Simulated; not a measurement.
# Bands by layer and vacuum level of the (001) face of hcp Tl (6-atom slab), part 2 of 4

Aim: the bands that angle-resolved photoemission would see on the (001) face of hcp Tl (6-atom slab), and the vacuum level.

DFT, PBEsol, plane-wave PAW, default files, scalar-relativistic (the session's first sound run).

So far, work function, upper face (eV): step 3 (relaxing the atoms) 3.74.

**4. Bands by layer**

This is the main run. States are solved along the surface zone's path and weighed by where they lie along the normal, since photoemission sees the top layers.

The input, input.yaml:

```yaml
crystal:
  lattice:
    - [3.456, 0.0, 0.0]
    - [-1.728, 2.9929837955, 0.0]
    - [0.0, 0.0, 29.8125]
  atoms:
    - { symbol: Tl, position: [0.3333333333, 0.6666666667, 0.7304164963] }
    - { symbol: Tl, position: [0.6666666667, 0.3333333333, 0.6376499576] }
    - { symbol: Tl, position: [0.3333333333, 0.6666666667, 0.546331237] }
    - { symbol: Tl, position: [0.6666666667, 0.3333333333, 0.453668763] }
    - { symbol: Tl, position: [0.3333333333, 0.6666666667, 0.3623500424] }
    - { symbol: Tl, position: [0.6666666667, 0.3333333333, 0.2695835037] }
kpoints:
  mp_grid: { grid: [12, 12, 1] }
scf:
  occupations: { method: fermi_dirac, width: 0.05 }
  n_extra_bands: 11
hamiltonian:
  xc: pbesol
  pseudopotentials: { kind: paw }
output:
  forces: true
  write_potential: true
  volumetric_format: []
  efg: { contact_densities: true }
  dos:
    projected: true
    de: 0.05
    e_range: [-30, 12]
    method: { smearing: { sigma: 0.15, scheme: gaussian } }
  eigenstates:
    kpoints:
      - [0.33333333, 0.33333333, 0.0]
      - [0.31666667, 0.31666667, 0.0]
      - [0.3, 0.3, 0.0]
      - [0.28333333, 0.28333333, 0.0]
      - [0.26666667, 0.26666667, 0.0]
      - [0.25, 0.25, 0.0]
      # [... 40 more points ...]
      - [0.36666667, 0.26666667, 0.0]
      - [0.35, 0.3, 0.0]
    e_range: [-8.0, 4.0]
    unfold:
      supercell_matrix: [[1, 0, 0], [0, 1, 0], [0, 0, 1]]
      layers:
        axis: 3
        edges: [0.135412, 0.315967, 0.453616, 0.546384, 0.684033, 0.864588]
```

Started as:

```bash
> dft run input.yaml --threads 2 --pin off --max-ram 6144MiB --backend cpu --events-out ev --progress --plain --runs-dir out
```

Numbers of over 12 decimals in the logs are rounded to 6 here.

Log:

```text
[...]
Crystal: 6 atoms, lattice volume = 308.373 Å³
Basis set: ecut = 420 eV, 5961 PW (Γ), exchange–correlation on 48×48×400 points (8 copies of the dense FFT grid, shifted against one another)
Bands: 50, of which v1, the nominal top of the filled ones, is band 39 counted from 1 (38 counted from 0)
Symmetry: 12 space group operations
[...]
k-points: 19 of 144
[...]
SCF iter   1: F=—  HF=-67773.594022 eV  |F-HF|=—  |Δ(HF+E_count)|=         —  Δρ=2.04e-3  dr2=2.42e-2  ethr=1.77e-3  ⟨swp⟩=6.9  Hψ=4057  notcnv=0  defer=13
[...]
SCF iter   7: F=-67773.586283 eV  HF=-67773.586283 eV  |F-HF|=1.83e-8  |Δ(HF+E_count)|=   7.20e-8  Δρ=2.51e-6  dr2=3.78e-8  ethr=1.28e-10  ⟨swp⟩=15.8  Hψ=7551  notcnv=0
SCF 1 converged in 7 iterations: F = -67773.586283 eV  dr2 = 3.78e-8
[...]
SCF converged after 7 iterations
Free energy (F): -67773.586283 eV
[...]
Internal energy: -67773.561668 eV  (E = F + TS)
E sigma→0 (E₀):  -67773.573976 eV
Entropy (-TS):   -0.024614 eV (-4.102 meV/atom)
Fermi energy:    4.065156 eV
[...]
--- Forces (eV/Å), atoms counted from 1 ---
  atom   1  Tl    -0.00000000    -0.00000000    -0.00515058
  atom   2  Tl     0.00000000    -0.00000000    -0.00319957
  atom   3  Tl     0.00000000     0.00000000     0.00452950
  atom   4  Tl     0.00000000    -0.00000000    -0.00452950
  atom   5  Tl    -0.00000000     0.00000000     0.00319957
  atom   6  Tl     0.00000000     0.00000000     0.00515058
  max |Σ_I F_I| component: 1.62e-17 eV/Å
[...]
atom   1  Tl V_zz =   +13.012727   η = 0.0000   by run symmetry: allowed
            electrostatic potential = -17127.066348 V   contact ρ = 15264614.889669 e/Å³
  atom   2  Tl V_zz =    -4.399668   η = 0.0000   by run symmetry: allowed
            electrostatic potential = -17127.149253 V   contact ρ = 15264551.703105 e/Å³
  atom   3  Tl V_zz =    -3.206503   η = 0.0000   by run symmetry: allowed
            electrostatic potential = -17127.188802 V   contact ρ = 15264583.550046 e/Å³
  atom   4  Tl V_zz =    -3.206503   η = 0.0000   by run symmetry: allowed
            electrostatic potential = -17127.188802 V   contact ρ = 15264583.550046 e/Å³
  atom   5  Tl V_zz =    -4.399668   η = 0.0000   by run symmetry: allowed
            electrostatic potential = -17127.149253 V   contact ρ = 15264551.703105 e/Å³
  atom   6  Tl V_zz =   +13.012727   η = 0.0000   by run symmetry: allowed
            electrostatic potential = -17127.066348 V   contact ρ = 15264614.889669 e/Å³
--- Band table (eV; the first three rows and the last of 19) ---
  k-point 0: bands = [... 35 lower, -1.6012, 1.6902, 3.1183, 4.9558, 6.6867, 7.4854, 8.2602, 8.5218, ... 7 higher]
  k-point 1: bands = [... 35 lower, -1.5034, 1.8512, 3.2498, 5.0623, 6.7820, 7.5971, 8.3620, 8.6235, ... 7 higher]
  k-point 2: bands = [... 35 lower, -1.2084, 2.3191, 3.6276, 5.3447, 7.0025, 7.9006, 8.2547, 8.5663, ... 7 higher]
  k-point 18: bands = [... 35 lower, -0.0446, 2.8327, 3.2403, 3.3865, 3.3865, 3.9144, 4.1880, 4.1880, ... 7 higher]
```

The job ended after 24 s (2 threads of Arm Neoverse V1, shared host; peak memory 0.85 GiB; 48 s of CPU time).

Numbers from this step:

- share of occupied states in no projected shell: 0.0016 of the occupied states in the window
- DOS at the Fermi level: 3.177 states/eV/cell

A(k,E), total over k along the path and E. Zero: Fermi level.

Ten even steps from '0' (0.0 eV⁻¹) to '9' (6.9 eV⁻¹), each cell a mean:
```
223120520012222004321110122312
023534400000000001212200033110
334316121000000011232122203213
433252101221112211222300000575
331263000000110000112210001433
532633210000000001243112221056
337542002100000021043110002212
797300210122222200203213222357
210000011000000001001443333553
000000001100000120000322334200
000000000022222100000045531000
000000000000000000000000000000
000000000000000000000000000000
002210000000000000000000000000
984212000000000000012341135799
642110210000000000202147775446
032112012100000022021122233420
002220210122222200201224432000
001222011000000012011230000000
000211101220002210112300000000
000032120001220002122100000000
000013212200000121212000000000
```
Columns: k along the path (Å⁻¹) from 0 to 2.87; rows upwards: E (eV) from -7.7 to 2.76.

A(k,E), top over k along the path and E. Zero: Fermi level.

Values in eV⁻¹, 12 rows by 16 columns, each cell a mean:
```
0.17 0.41 0.38 0.55 0.04 0.18 0.28 0.26 0.07 0.38 0.34 0.28 0.10 0.25 0.46 0.17
0.52 0.58 0.56 0.33 0.30 0.18 0.03 0.08 0.28 0.31 0.51 0.22 0.16 0.13 0.39 0.52
0.60 0.22 0.61 0.22 0.02 0.15 0.28 0.23 0.04 0.08 0.38 0.29 0.06 0.10 0.23 0.55
0.68 0.78 0.25 0.17 0.27 0.14 0.02 0.06 0.26 0.26 0.35 0.28 0.17 0.22 0.28 0.66
0.35 0.16 0.01 0.08 0.10 0.18 0.27 0.26 0.08 0.14 0.06 0.46 0.39 0.44 0.56 0.40
0.01 0.01 0.01 0.00 0.07 0.16 0.16 0.15 0.14 0.01 0.01 0.16 0.54 0.44 0.17 0.02
0.01 0.01 0.01 0.00 0.00 0.01 0.02 0.01 0.00 0.00 0.00 0.01 0.03 0.02 0.01 0.01
0.52 0.30 0.09 0.01 0.00 0.00 0.00 0.00 0.00 0.00 0.05 0.11 0.05 0.06 0.27 0.48
0.57 0.41 0.22 0.10 0.06 0.01 0.00 0.00 0.02 0.10 0.16 0.33 0.73 0.79 0.74 0.57
0.03 0.29 0.32 0.21 0.10 0.12 0.12 0.12 0.12 0.16 0.21 0.34 0.30 0.25 0.11 0.02
0.00 0.09 0.30 0.24 0.18 0.21 0.14 0.18 0.23 0.20 0.34 0.25 0.02 0.01 0.01 0.00
0.00 0.01 0.16 0.31 0.29 0.11 0.10 0.08 0.22 0.29 0.25 0.05 0.00 0.00 0.00 0.00
```
Columns: k along the path (Å⁻¹) from 0 to 2.87; rows upwards: E (eV) from -7.7 to 2.76.

A(k,E), middle over k along the path and E. Zero: Fermi level.

Ten even steps from '0' (0.00 eV⁻¹) to '9' (1.23 eV⁻¹), each cell a mean:
```
322130530011111004211010021313
023534500000000001202100033110
333316110000000001331122204112
523131000111011110122300000665
241141000000100000002210002442
321444110000000000221113331034
314642001000000010053010001102
798300210011111100203112222247
420000011000000002002422222464
000000001100000120000421125300
000000000022222100000046641000
000000000000000000000000000000
000000000000000000000000000000
003320000000000000000100000000
773112000000000000023331124787
732110210000000001301136776437
032101013100000022010122211430
002210100122222200101214443000
002121011000000011011131000000
000212100220001210112200000000
000121110001210001021200000000
000012211100000111202000000000
```
Columns: k along the path (Å⁻¹) from 0 to 2.87; rows upwards: E (eV) from -7.7 to 2.76.

Peaks of A(k,E) at the labelled points: for each region the eleven nearest the zero at most, each over 6 % of that point's highest, and the highest may be left out; weight and spread sum the levels within three half widths or 0.3 eV, so near peaks share levels. Peaks of the spectral function, the first 40 of 78 rows:

| point | weight on | E (eV) | A (1/eV) | weight near the peak | rms spread of levels (eV) |
| --- | --- | --- | --- | --- | --- |
| K | total | -4.12 | 13.05 | 4 | 0.113 |
| K | total | -1.24 | 6.472 | 1 | 0 |
| K | total | -0.82 | 7.914 | 3 | 0.069 |
| K | total | -0.68 | 13.59 | 3 | 0.069 |
| K | total | -0.16 | 6.764 | 3 | 0.129 |
| K | total | 0.12 | 13.08 | 3 | 0.129 |
| K | total | 0.64 | 6.543 | 1 | 0 |
| K | total | 1.22 | 12.67 | 2 | 0 |
| K | total | 1.58 | 6.545 | 1 | 0 |
| K | total | 2.44 | 6.448 | 1 | 0 |
| K | top | -4.12 | 3.119 | 0.86 | 0.112 |
| K | top | -1.24 | 0.381 | 0.055 | 0 |
| K | top | -0.82 | 1.24 | 0.406 | 0.072 |
| K | top | -0.68 | 1.678 | 0.406 | 0.072 |
| K | top | -0.16 | 1.684 | 0.697 | 0.132 |
| K | top | 0.12 | 2.895 | 0.697 | 0.132 |
| K | top | 0.64 | 1.694 | 0.262 | 0 |
| K | top | 1.22 | 2.385 | 0.376 | 0 |
| K | top | 1.58 | 1.251 | 0.191 | 0 |
| K | top | 2.44 | 0.54 | 0.082 | 0 |
| K | middle | -4.34 | 0.789 | 0.999 | 0.207 |
| K | middle | -4.1 | 2.465 | 0.468 | 0.084 |
| K | middle | -1.24 | 1.753 | 0.276 | 0 |
| K | middle | -0.68 | 2.973 | 0.494 | 0.038 |
| K | middle | -0.16 | 1.427 | 0.373 | 0.135 |
| K | middle | 0.12 | 1.044 | 0.373 | 0.135 |
| K | middle | 0.64 | 0.774 | 0.117 | 0 |
| K | middle | 1.22 | 2.412 | 0.383 | 0 |
| K | middle | 1.58 | 0.795 | 0.118 | 0 |
| K | middle | 2.44 | 1.498 | 0.234 | 0 |
| Γ | total | -6.88 | 6.172 | 1 | 0 |
| Γ | total | -5.66 | 6.279 | 1 | 0 |
| Γ | total | -2.38 | 6.314 | 1 | 0 |
| Γ | total | -0.94 | 6.264 | 1 | 0 |
| Γ | total | 0.9 | 6.167 | 1 | 0 |
| Γ | total | 2.62 | 6.393 | 1 | 0 |
| Γ | top | -6.88 | 1.26 | 0.204 | 0 |
| Γ | top | -5.66 | 0.723 | 0.115 | 0 |
| Γ | top | -2.38 | 0.973 | 0.154 | 0 |
| Γ | top | -0.94 | 1.678 | 0.268 | 0 |

The DOS has structure finer than the step of the table below, so its rows give means over 1 eV, whole bins alone (the curve runs from -13.8 to 3.12 eV). Peaks (eV: height): total -11.6: 77.3; Tl 5d -11.6: 76.4; Tl 6p -1.2: 3.65, 1.5: 3.71, 2.0: 3.39, 3.0: 3.87; Tl 6s -7.2: 1.26, -6.4: 1.67, -5.4: 2.66, -4.2: 3.69.

DOS against E, zero at the Fermi level; means over each step; values in states/eV/cell:

| E (eV) | total | Tl 5d | Tl 6p | Tl 6s |
| --- | --- | --- | --- | --- |
| -13 | 0 | 0 | 0 | 0 |
| -12 | 22.7 | 22.4 | 0.156 | 0.133 |
| -11 | 37.3 | 37.0 | 0.207 | 0.0647 |
| -10 | 0.234 | 0.00142 | 0.0562 | 0.176 |
| -9 | 0.874 | 0.0153 | 0.336 | 0.521 |
| -8 | 1.31 | 0.0363 | 0.560 | 0.709 |
| -7 | 1.69 | 0.0544 | 0.688 | 0.946 |
| -6 | 2.36 | 0.0770 | 0.777 | 1.50 |
| -5 | 2.91 | 0.0769 | 0.625 | 2.20 |
| -4 | 2.61 | 0.0418 | 0.320 | 2.24 |
| -3 | 0.0124 | 0 | 0.00804 | 0.00417 |
| -2 | 1.10 | 0.00942 | 0.998 | 0.0845 |
| -1 | 3.32 | 0.0444 | 2.80 | 0.440 |
| 0 | 3.21 | 0.0357 | 2.53 | 0.591 |
| 1 | 3.08 | 0.0313 | 2.39 | 0.586 |
| 2 | 3.15 | 0.0339 | 2.66 | 0.371 |

This run's widths, added to any smearing of the DOS itself: Gaussian 0.6 eV, Lorentzian 0.2 eV plus 0.08 an eV of depth. The intensity by binding energy, zero at the Fermi level; values in % of the maximum within 13 eV:

| binding energy (eV) | 21.2 eV | 150 eV | 1486.7 eV | 2984.3 eV | 8047.8 eV |
| --- | --- | --- | --- | --- | --- |
| -1 | 3.57 | 0.315 | 0.301 | 0.312 | 0.369 |
| 0 | 52.9 | 0.996 | 0.805 | 0.946 | 1.59 |
| 1 | 96.7 | 1.58 | 1.27 | 1.53 | 2.67 |
| 2 | 41.0 | 0.965 | 0.831 | 0.942 | 1.44 |
| 3 | 9.95 | 0.852 | 0.776 | 0.836 | 1.15 |
| 4 | 35.6 | 2.34 | 1.88 | 2.21 | 4.03 |
| 5 | 45.7 | 2.89 | 2.30 | 2.64 | 4.56 |
| 6 | 42.5 | 2.88 | 2.45 | 2.72 | 4.18 |
| 7 | 34.8 | 3.15 | 2.86 | 3.05 | 4.10 |
| 8 | 26.5 | 4.20 | 4.03 | 4.18 | 4.96 |
| 9 | 16.5 | 7.32 | 7.34 | 7.45 | 7.97 |
| 10 | 6.56 | 20.0 | 20.6 | 20.7 | 21.0 |
| 11 | - | 81.2 | 82.9 | 83.1 | 83.2 |
| 12 | - | 66.9 | 65.8 | 65.7 | 65.6 |
| 13 | - | 16.1 | 15.9 | 15.8 | 15.9 |

Maxima picked by a test of local sharpness, so broad peaks and shoulders can be missing; peaks within 0.45 eV of a curve's cut are left out. Valence peaks, by row:

| photon energy (eV) | binding energy (eV) | height (% of the maximum within 13 eV) | main shell | its share (%) |
| --- | --- | --- | --- | --- |
| 21.2 | 4.6 | 46.48 | Tl 6s | 58.28 |
| 21.2 | 0.7 | 100 | Tl 6p | 94.44 |
| 150 | 11.4 | 100 | Tl 5d | 99.85 |
| 1487 | 11.4 | 100 | Tl 5d | 99.89 |
| 2984 | 11.4 | 100 | Tl 5d | 99.85 |
| 8048 | 11.4 | 100 | Tl 5d | 99.67 |

The planar mean, electrostatic potential oscillates, so the rows of the table below give means over windows of 2.76 Å about each position, cut where the curve ends. Its maxima inside the range that stand out by 2 % of the span (Å: eV): 9.4: 1.36, 12.2: 1.33, 14.9: 1.51, 17.6: 1.33, 20.4: 1.36. Its minima: 8.0: -12.0, 10.7: -11.9, 13.6: -12.0, 16.2: -12.0, 19.1: -11.9, 21.8: -12.0.

From the Fermi level. Table of planar mean, electrostatic potential by z; means over each step:

z (Å), planar mean, electrostatic potential (eV) and a bar from the least value:
```
     1.38        3.7 ##############################
     4.14        3.7 ##############################
     6.90       -2.2 ##########
     9.66       -5.1 
    12.42       -5.3 
    15.18       -5.1 #
    17.94       -5.3 
    20.70       -5.1 
    23.46        0.9 ####################
    26.22        3.7 ##############################
    28.98        3.7 ##############################
```

Recipe: projected DOS times atomic cross section and asymmetry factor (unpolarised light, 60° from the beam), occupied states only, Fermi edge at 77 K, a Lorentzian width of 0.2 eV growing by 0.08 eV per eV of binding energy, and a resolution of 0.6 eV. Each atom is damped by exp[−depth/(λ cos θ)], θ = 60° from the normal, λ from the universal curve. Curves are cut 10 eV under the photon energy, above any shell that the free atom's threshold puts out of reach, or at the lower edge of the window: 10.2 eV at 21.2 eV, 13.8 eV at 150 eV, 13.8 eV at 1486.7 eV, 13.8 eV at 2984.3 eV and 13.8 eV at 8047.8 eV. Matrix elements of the solid and inelastic losses aren't modelled, nor non-dipole terms, which matter above 3 keV.

How the area divides among the shells (%):

| shell | 21.2 eV | 150 eV | 1486.7 eV | 2984.3 eV | 8047.8 eV |
| --- | --- | --- | --- | --- | --- |
| Tl 6s | 26.3 | 3.0 | 2.0 | 2.6 | 5.9 |
| Tl 6p | 73.7 | 1.2 | 0.8 | 1.1 | 2.2 |
| Tl 5d | 0.0 | 95.8 | 97.2 | 96.3 | 91.9 |

Regions along c: top from 20.4 to 25.8 Å, middle from 13.5 to 16.3 Å.

States with weight above 0.08 nearest the zero at K of the zone, within the window kept, -8.0 to 2.8 eV (levels that the program groups as degenerate share a row):

| E (eV) | weight, total | weight, top | weight, middle |
| --- | --- | --- | --- |
| -4.11 | 2.00 | 0.49 | 0.39 |
| -1.23 | 1.00 | 0.06 | 0.28 |
| -0.82 | 1.00 | 0.17 | 0.04 |
| -0.68 | 2.00 | 0.24 | 0.46 |
| -0.15 | 1.00 | 0.25 | 0.22 |
| 0.12 | 2.00 | 0.44 | 0.15 |
| 0.65 | 1.00 | 0.26 | 0.12 |
| 1.21 | 2.00 | 0.38 | 0.38 |
| 1.59 | 1.00 | 0.19 | 0.12 |
| 2.44 | 1.00 | 0.08 | 0.23 |

States with weight above 0.08 nearest the zero at Γ of the zone, within the window kept, -8.0 to 2.8 eV (levels that the program groups as degenerate share a row):

| E (eV) | weight, total | weight, top | weight, middle |
| --- | --- | --- | --- |
| -6.87 | 1.00 | 0.20 | 0.15 |
| -5.67 | 1.00 | 0.12 | 0.20 |
| -2.38 | 1.00 | 0.15 | 0.18 |
| -0.95 | 1.00 | 0.27 | 0.11 |
| 0.89 | 1.00 | 0.28 | 0.12 |
| 2.62 | 1.00 | 0.27 | 0.11 |

States with weight above 0.08 nearest the zero at M of the zone, within the window kept, -8.0 to 2.8 eV (levels that the program groups as degenerate share a row):

| E (eV) | weight, total | weight, top | weight, middle |
| --- | --- | --- | --- |
| -4.63 | 1.00 | 0.08 | 0.24 |
| -4.50 | 1.00 | 0.25 | 0.17 |
| -4.44 | 1.00 | 0.17 | 0.06 |
| -2.35 | 1.00 | 0.19 | 0.23 |
| -2.16 | 1.00 | 0.07 | 0.19 |
| -1.71 | 1.00 | 0.34 | 0.07 |
| -1.23 | 1.00 | 0.09 | 0.14 |
| -0.80 | 1.00 | 0.26 | 0.15 |
| 0.08 | 1.00 | 0.11 | 0.22 |
| 1.77 | 1.00 | 0.17 | 0.17 |

The largest force component on a free atom is 0.005 eV/Å, so the atoms are at rest for these settings too. At the Fermi level the DOS is 3.18 states/eV a cell, and on the broadened curves Tl 6p holds 78 % of the total there.

(Part 2 of 4 ends here.)

[Logs are printed without paths, hosts, clocks, repeated set-up lines and the standing remarks that a program may print on its own settings, such as how far it seeks lower states.]

[Hosts, paths, dates, database ids (printed as entryN), source tags and the programs' standing remarks are cut or masked in the printed files.]

[Maps of the electrostatic potential energy from the program leave out the sawtooth potential of an applied field or a dipole correction, so their vacuum need not be flat; work functions include it.]
